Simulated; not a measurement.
# Bands by layer and vacuum level of monolayer SnF4

Aim: the bands that angle-resolved photoemission would see on monolayer SnF4, and the vacuum level.

Calculated with an electronic-structure code; DFT, r2SCAN, plane-wave PAW, default files, scalar-relativistic, in the first sound run; inputs show where later runs differ.

Report form: the programs' logs are mostly left out.

**1. Starting point**

The cell holds 10 atoms: 2 Sn and 8 F. Cell: a = 5.045 Å, b = 5.046 Å, c = 6.333 Å, α = 69.1°, β = 66.8°, γ = 89.9°.

**2. The crystal that the slab is cut from**

The crystal itself, as given and without relaxation, is the reference for what the surface changes.

The input, input.yaml:

```yaml
crystal:
  lattice:
    - [5.044807918, 0.0, 0.0]
    - [0.0073956857, 5.0457708914, 0.0]
    - [2.4991202308, 2.2520529964, 5.3659327711]
  atoms:
    - { symbol: Sn, position: [0.498993, 0.99817, 0.001756] }
    - { symbol: Sn, position: [0.996273, 0.498575, 0.002733] }
    - { symbol: F, position: [0.633879, 0.117428, 0.226291] }
    - { symbol: F, position: [0.839784, 0.357148, 0.784866] }
    - { symbol: F, position: [0.374758, 0.881835, 0.77491] }
    - { symbol: F, position: [0.350209, 0.381711, 0.775831] }
    - { symbol: F, position: [0.147187, 0.642775, 0.217529] }
    - { symbol: F, position: [0.131095, 0.141602, 0.218782] }
    - { symbol: F, position: [0.636883, 0.617544, 0.225222] }
    - { symbol: F, position: [0.875586, 0.858042, 0.784612] }
kpoints:
  mp_grid: { grid: [6, 6, 6] }
scf:
  occupations: { method: fermi_dirac, width: 0.02 }
  n_extra_bands: 12
hamiltonian:
  xc: r2scan
  pseudopotentials: { kind: paw }
output:
  forces: true
  stress: true
  efg: { contact_densities: true }
  dos:
    projected: true
    de: 0.05
    e_range: [-30, 12]
    nscf_kmesh: { grid: [10, 8, 8] }
```

Launch:

```sh
> dft run input.yaml --threads 4 --pin off --max-ram 8192MiB --backend cpu --events-out ev --progress --plain --runs-dir out
```

The job ended after 1.9 min (4 threads of Arm Neoverse V2, shared host; peak memory 1.9 GiB; 7.4 min of CPU time).

This step gave:

- free energy: -18556.8009 eV
- Fermi energy: 3.312 eV
- symmetry operations: 1
- pressure: -6.210 GPa
- gap on the k-mesh: 2.949 eV
- zero of energy: valence-band maximum
- share of occupied states in no projected shell: 0.0037 of the occupied states in the window

The DOS has structure finer than the step of the table below, so its rows give means over 2 eV, whole bins alone (the curve runs from -24.5 to 13.5 eV). Peaks (eV: height): total -22.5: 32.9, -20.2: 81.4, -19.3: 18.6, -0.9: 21.9; F 2p -3.3: 11.5, -2.2: 14.8, -2.0: 13.1, -0.9: 21.7; Sn 5p 10.0: 3.89, 10.8: 4.85, 11.5: 3.72, 12.4: 4.56; Sn 5s -22.8: 0.843, -5.7: 1.07, 5.5: 2.19; F 2s -22.8: 9.25, -22.5: 23.8, -22.3: 18.1, -21.7: 6.49.

DOS against E, zero at the valence-band maximum; means over each step; values in states/eV/cell:

```tsv
E (eV)	total	F 2p	Sn 5p	Sn 5s	F 2s	Sn 4d
-22	7.88	0.0571	0.439	0.115	6.14	1.12
-20	10.0	0.0513	0.0275	0.0101	1.10	8.81
-18	0	0	0	0	0	0
-16	0	0	0	0	0	0
-14	0	0	0	0	0	0
-12	0	0	0	0	0	0
-10	0	0	0	0	0	0
-8	0.225	0.139	3.7e-4	0.0819	0.00218	1.7e-4
-6	1.78	1.14	0.0183	0.536	0.0790	0.00130
-4	6.03	5.25	0.580	0.0166	0.124	0.0128
-2	10.5	10.3	0.0548	0.0102	0.0220	0.0450
0	5.43	5.39	0.00750	7.6e-4	0.00599	0.00635
2	0.00101	2.7e-4	6.4e-6	6.3e-4	8.7e-5	0
4	0.781	0.263	0.0225	0.437	0.0474	4.2e-4
6	1.22	0.459	0.0194	0.694	0.0308	4.0e-4
8	0.127	0.00427	0.0983	3.4e-4	0.0156	0
10	2.86	0.352	2.10	0.0388	0.203	4.0e-4
12	3.08	0.343	2.20	0.00915	0.0896	3.8e-4
```

The spectra weight each projected shell by its atomic cross section (Dirac–Hartree–Slater) and angular factor, for linear light with the analyser at 54.7° from the polarisation. Broadening, on top of any smearing of the DOS itself: a Gaussian of 0.15 eV and a Lorentzian of 0.05 eV plus 0.08 times the binding energy (full widths), Fermi edge at 20 K. Curves are cut 10 eV under the photon energy, above any shell that the free atom's threshold puts out of reach, or at the lower edge of the window: 11.2 eV at 21.2 eV, 24.6 eV at 40.8 eV, 24.6 eV at 600 eV, 24.6 eV at 1486.7 eV and 24.6 eV at 5950 eV. Dipole terms alone, which is rough above 3 keV; no background, satellites or final-state effects.

Share of each shell in the spectrum's area (%), by photon energy:

```tsv
shell	21.2 eV	40.8 eV	600 eV	1486.7 eV	5950 eV
Sn 5s	0.0	0.1	0.5	1.0	4.5
Sn 5p	0.9	0.2	0.4	0.8	2.5
Sn 4d	0.0	23.0	64.1	71.8	62.8
F 2s	0.0	3.6	21.0	20.7	28.3
F 2p	99.1	73.1	14.0	5.7	2.0
```

**3. Relaxing the atoms**

System of this step: SnF4. The cell holds 10 atoms: 8 F and 2 Sn. Its edges and angles: a = 5.045 Å, b = 5.046 Å, c = 17.422 Å, α = 90.0°, β = 90.0°, γ = 89.9°. It derives from SnF4. How the cell was made: sheets cut from a layered crystal; 1 sheet. Regions: L1, 4 atoms (4 F); L2, 2 atoms (2 Sn); L3, 4 atoms (4 F). Vacuum lies along c.

The cut or typed positions aren't at rest, and spectra shift with geometry, so the relaxation comes first. A dispersion term is on.

The input, input.yaml:

```yaml
crystal:
  lattice:
    - [5.044807918, 0.0, 0.0]
    - [0.007395686, 5.045770891, 0.0]
    - [0.0, 0.0, 17.4220801002]
  atoms:
    - { symbol: F, position: [0.240562319, 0.664752161, 0.569511794] }
    - { symbol: F, position: [0.243037452, 0.16439104, 0.569182547] }
    - { symbol: F, position: [0.734063389, 0.685574708, 0.567199052] }
    - { symbol: F, position: [0.749535492, 0.186188463, 0.566813133] }
    - { symbol: Sn, position: [0.492355401, 0.946119668, 0.500656802] }
    - { symbol: Sn, position: [0.99459205, 0.445278608, 0.500355889] }
    - { symbol: F, position: [0.228080994, 0.707453209, 0.433554615] }
    - { symbol: F, position: [0.263757333, 0.208233843, 0.433476384] }
    - { symbol: F, position: [0.734036106, 0.727983664, 0.43077187] }
    - { symbol: F, position: [0.758129459, 0.227696599, 0.430488206] }
kpoints:
  mp_grid: { grid: [4, 4, 1] }
scf:
  occupations: { method: fermi_dirac, width: 0.02 }
  n_extra_bands: 10
hamiltonian:
  xc: r2scan
  pseudopotentials: { kind: paw }
  dispersion: d3bj
output:
  forces: true
  write_potential: true
  volumetric_format: []
relax:
  f_tol: 0.03
  max_steps: 45
  cell: { fix: [c, alpha, beta] }
```

It took 91 s on 4 threads; peak memory 1.5 GiB; 5.9 min of CPU time.

Step by step:

```tsv
step	energy less that of the first step (eV)	largest force component (eV/Å)	pressure (GPa)	volume (Å³)
1	0.0000	0.5846	-2.01	443.48
2	-0.1616	0.1072	-0.30	430.89
3	-0.1771	0.1279	0.12	425.74
4	-0.3870	0.3187	0.76	414.68
5	-0.7486	0.2750	0.65	409.02
6	-0.8709	0.0480	0.03	414.57
7	-0.8743	0.0033	0.00	414.39
8*	-0.8653	0.0034	0.01	414.39
```

Relaxation steps marked * repeat the geometry before them on a plane-wave basis chosen anew for their cell, so energy and pressure can jump there.

```tsv
cell as run	before	after	change
a (Å)	5.045	4.879	-3.3 %
b (Å)	5.046	4.875	-3.4 %
γ (°)	89.92	90.00	+0.1 %
```

The atoms that moved most (Å, along periodic axes as changes of fractional coordinates times the final cell, across vacuum about the mean position):

```tsv
atom	dx	dy	dz	length
F9	-0.257	-0.456	0.107	0.535
F10	0.235	-0.455	0.112	0.524
F3	0.353	0.355	-0.065	0.504
F4	-0.332	0.352	-0.058	0.488
F1	0.320	-0.149	-0.105	0.369
F2	-0.301	-0.146	-0.100	0.349
F7	-0.228	0.248	0.059	0.342
F8	0.208	0.244	0.060	0.326
```

A gap read on the k-mesh alone can miss the band edges.

This step gave:

| Item | Value |
| --- | --- |
| free energy | -18557.9366 eV |
| Fermi energy | -4.390 eV |
| pressure | 0.009652 GPa |
| gap on the k-mesh | 4.508 eV |
| ionisation potential, upper face | 10.50 eV |
| upper vacuum level less the lowest empty level (Kohn–Sham affinity) | 5.988 eV |
| ionisation potential, lower face | 10.50 eV |

Moves this large partly reflect the lattice, which isn't this functional's own: the parent crystal stands at -6.2 GPa.

(Continued in part 2 of 3.)

[Logs are printed without paths, hosts, clocks, repeated set-up lines and the standing remarks that a program may print on its own settings, such as how far it seeks lower states.]

[Hosts, paths, dates, database ids (printed as entryN), source tags and the programs' standing remarks are cut or masked in the printed files.]

[Maps of the electrostatic potential energy from the program leave out the sawtooth potential of an applied field or a dipole correction, so their vacuum need not be flat; work functions include it.]
